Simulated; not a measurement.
# Polarisability and absorbance of two-dimensional AsN (model structure), part 3 of 3

Aim: how much light one layer of AsN (model structure) absorbs, and at which energies. The cell was made here by substitution or stacking, whether or not such a phase is known.

DFT, PBE, plane-wave PAW, default files, scalar-relativistic, independent-particle optical response without local fields.

So far. Step 3 (Ground state and bands): There is a gap, 0.80 eV on the path, so no carriers' term is needed.

### 5. Static response with local fields

A static field by perturbation theory: the induced potential is included, and the Born charges come with it.

This step: DFT, PBE, plane-wave PAW, default files, scalar-relativistic, static field response by perturbation theory with local fields.

Contents of input.yaml:

```yaml
crystal:
  lattice:
    - [3.9585859748, 0.0, 0.0]
    - [0.0, 2.9549203587, 0.0]
    - [0.0, 0.0, 17.32]
  atoms:
    - { symbol: As, position: [0.7127973704, 0.5, 0.5668588936] }
    - { symbol: As, position: [0.4145452346, 0.5, 0.4331411064] }
    - { symbol: "N", position: [0.0091826779, 0.0, 0.5395346635] }
    - { symbol: "N", position: [0.1181599271, 0.0, 0.4604653365] }
  periodic: [true, true, false]
kpoints:
  mp_grid: { grid: [7, 9, 1] }
scf:
  occupations: { method: fixed }
hamiltonian:
  xc: pbe
  pseudopotentials: { kind: paw }
dielectric: {}
```

On the command line:

```console
$ dft run input.yaml --threads 4 --pin off --max-ram 8192MiB --backend cpu --events-out ev --progress --plain --runs-dir out
```

Numbers of over 12 decimals in the logs are rounded to 6 here.

The log of the run:

```text
[...]
Warning: crystal.symmetry: narrowed to the stabiliser of the run's FFT grids — unitary ops 4 → 2. A dielectric: run reduces its k-points by its symmetry operations and, unless it solves one direction alone, fills in the field directions that it does not solve by them, which is exact only for operations that map its FFT grids onto themselves: under any other, a row that it fills in would bear another direction's share of the grids' error, or an atom's Born charges a like atom's. Excluded: 2 operations. The run can therefore solve more perturbations, solve them on more k-points, or both, and cost more. [rest of the remark cut]
[...]
Crystal: 4 atoms, lattice volume = 332.578 Å³
Basis set: ecut = 420 eV, 6443 PW (Γ), exchange–correlation on 54×40×384 points (8 copies of the dense FFT grid, shifted against one another)
Bands: 24, of which v1, the nominal top of the filled ones, is band 20 counted from 1 (19 counted from 0)
Symmetry: 4 space group operations
k-points: 32 of 63 (irreducible under 1 space group operation, time reversal used)
[...]
SCF iter   1: F=—  HF=-10477.678771 eV  |F-HF|=—  |Δ(HF+E_count)|=         —  Δρ=2.89e-3  dr2=2.68e-2  ethr=1.77e-3  ⟨swp⟩=6.3  Hψ=3451  notcnv=0  defer=64
[...]
SCF iter   9: F=-10477.675510 eV  HF=-10477.675510 eV  |F-HF|=7.82e-11  |Δ(HF+E_count)|=  6.91e-10  Δρ=9.60e-8  dr2=2.22e-11  ethr=1.00e-12  ⟨swp⟩=13.2  Hψ=3834  notcnv=0
SCF 1 converged in 9 iterations: F = -10477.675510 eV  dr2 = 2.22e-11
[...]
DFPT response loops at Γ: preconditioner auto → none (the input reference at scf.mixing.eps_inf says where Resta's filter doesn't serve); β = 0.50; Broyden in place of MSR1
── the response to a field inside a basis, on 12×16×1 k-points: an SCF that follows is theirs, and a resumed run solves both again ──
Bands: 21, of which v1, the nominal top of the filled ones, is band 20 counted from 1 (19 counted from 0)
k-points: 48 of 192 (irreducible under 2 space group operations, time reversal used)
[...]
Eigensolver: Dense (48 Hₖ)
SCF iter   1: F=—  HF=-10477.669511 eV  |F-HF|=—  |Δ(HF+E_count)|=         —  Δρ=8.66e-5  dr2=7.05e-6  ethr=1.00e-1
[...]
SCF iter   4: F=-10477.669518 eV  HF=-10477.669518 eV  |F-HF|=1.76e-8  |Δ(HF+E_count)|=   9.59e-9  Δρ=2.60e-6  dr2=2.70e-8  ethr=3.40e-10
SCF 1 converged in 4 iterations: F = -10477.669518 eV  dr2 = 2.70e-8
[...]
SCF converged after 9 iterations
Free energy (F): -10477.675510 eV
[...]
Internal energy: -10477.675510 eV  (E = F + TS)
E sigma→0 (E₀):  -10477.675510 eV
Fermi energy:    -4.936134 eV
[...]
--- Band table (eV; the first three rows and the last of 32) ---
  k-point 0: bands = [... 16 lower, -10.2826, -7.1696, -6.7131, -4.9653, -3.5038, -2.0509, -1.3438, -0.4115]
  k-point 1: bands = [... 16 lower, -10.3265, -7.3316, -7.1182, -4.9361, -3.3088, -1.7628 (-1.7628°), -0.8082, -0.2580]
  k-point 2: bands = [... 16 lower, -10.0329, -7.9397, -7.0381, -4.9527, -2.8024, -2.2974, -0.2150, -0.1251]
  k-point 31: bands = [... 16 lower, -9.0895, -7.3871, -6.2382, -5.5604, -2.7544, -1.5287, -1.1283, 0.1444]
  ° read free of the cell's end (the report's vacuum.weakly_bound_levels)
--- Dielectric response (ions clamped): 3 representative field directions + reference, inside a basis on a mesh of 192 k-points (Σ response iterations 21) ---
  ε∞ (high-frequency dielectric tensor):
        2.812416     0.000000     0.024500
        0.000000     2.832454     0.000000
        0.024500     0.000000     1.164550
  α∞ (the layer's polarisability for a field applied outside it; Å, Gaussian; ε∞ is over the cell's 28.432 Å):
        4.100674     0.000000     0.055432
        0.000000     4.146010     0.000000
        0.055432     0.000000     0.372303
  Born effective charges Z* (e; rows j = field, columns β = displacement):
    site 0:
         1.79139    0.00000   -0.28413
         0.00000    2.11333    0.00000
         0.04413    0.00000    0.09839
    site 1:
         1.79139    0.00000   -0.28413
         0.00000    2.11333    0.00000
         0.04413    0.00000    0.09839
    site 2:
        -1.79139    0.00000    0.28413
         0.00000   -2.11333    0.00000
        -0.04413    0.00000   -0.09839
    site 3:
        -1.79139    0.00000    0.28413
         0.00000   -2.11333    0.00000
        -0.04413    0.00000   -0.09839
  Z* charge neutrality: 4.034e-3 e pre-enforcement
  solved inside a basis spanned on kpoints, on 12×16×1 k-points: ε∞ is read to err by 1.2e-2, Z* by 1.8e-2 e (field_mesh: kpoints solves on kpoints); Z* is corrected for what the basis lacks
```

Elapsed: 76 s, on 4 threads of Intel Xeon Platinum 8488C (Sapphire Rapids), shared host; peak memory 1.8 GiB; 4.6 min of CPU time.

Numbers from this step:

```
static polarisability along x : 4.101 Å
```

Polarisability per area with local fields (Å):

```
4.10 0.00 0.06
0.00 4.15 0.00
0.06 0.00 0.37
```

Diagonal elements. Born, by row:

```
atom  Z*xx (e)  Z*yy (e)  Z*zz (e)
 As1     1.791     2.113     0.098
 As2     1.791     2.113     0.098
  N3    -1.791    -2.113    -0.098
  N4    -1.791    -2.113    -0.098
```

The principal values of the polarisability per area with local fields are 0.37, 4.10 and 4.15 Å.

### 6. Outcome

```
gap on the path                                                   : 0.797 eV
least direct gap on the path                                      : 1.46 eV
static polarisability along x                                     : 4.53 Å
onset (0.5 % absorbance, or the direct gap if higher)             : 1.46 eV
strongest absorbance peak                                         : 9.02 eV
peak absorbance                                                   : 16.8 %
static polarisability along x (static response with local fields) : 4.10 Å
```

At this level (PBE, independent particles) the AsN sheet has a static in-plane polarisability of 4.53 Å (4.10 Å with local fields) and absorbs 6.0 % of green light at normal incidence (E ∥ x). The gap is indirect (0.80 eV), so absorption without phonons can begin only at the direct gap of 1.46 eV. Lines 0.1 eV wide carry a tail of absorption under the direct gap, past the threshold already at 1.36 eV. In the base run the highest peak of the absorbance is 16.8 % of normally incident light, at 9.02 eV (E ∥ x, up to 20 eV). With local fields and the functional's kernel the static response is 4.10 against 4.53 for independent particles (-10 %). In the base spectrum excitons and phonon-assisted transitions are missing, and so are local fields; PBE gaps are as a rule too small, which pulls the onset down and the polarisability up. In the base run ε includes the program's bounded estimate of what the bands above those summed add. In the base run the cell is 17.3 Å high, and the in-plane polarisability is (ε − 1) times that height over 4π; a run in another cell uses its own height.

[Logs are printed without paths, hosts, clocks, repeated set-up lines and the standing remarks that a program may print on its own settings, such as how far it seeks lower states.]

[Hosts, paths, dates, database ids (printed as entryN), source tags and the programs' standing remarks are cut or masked in the printed files.]
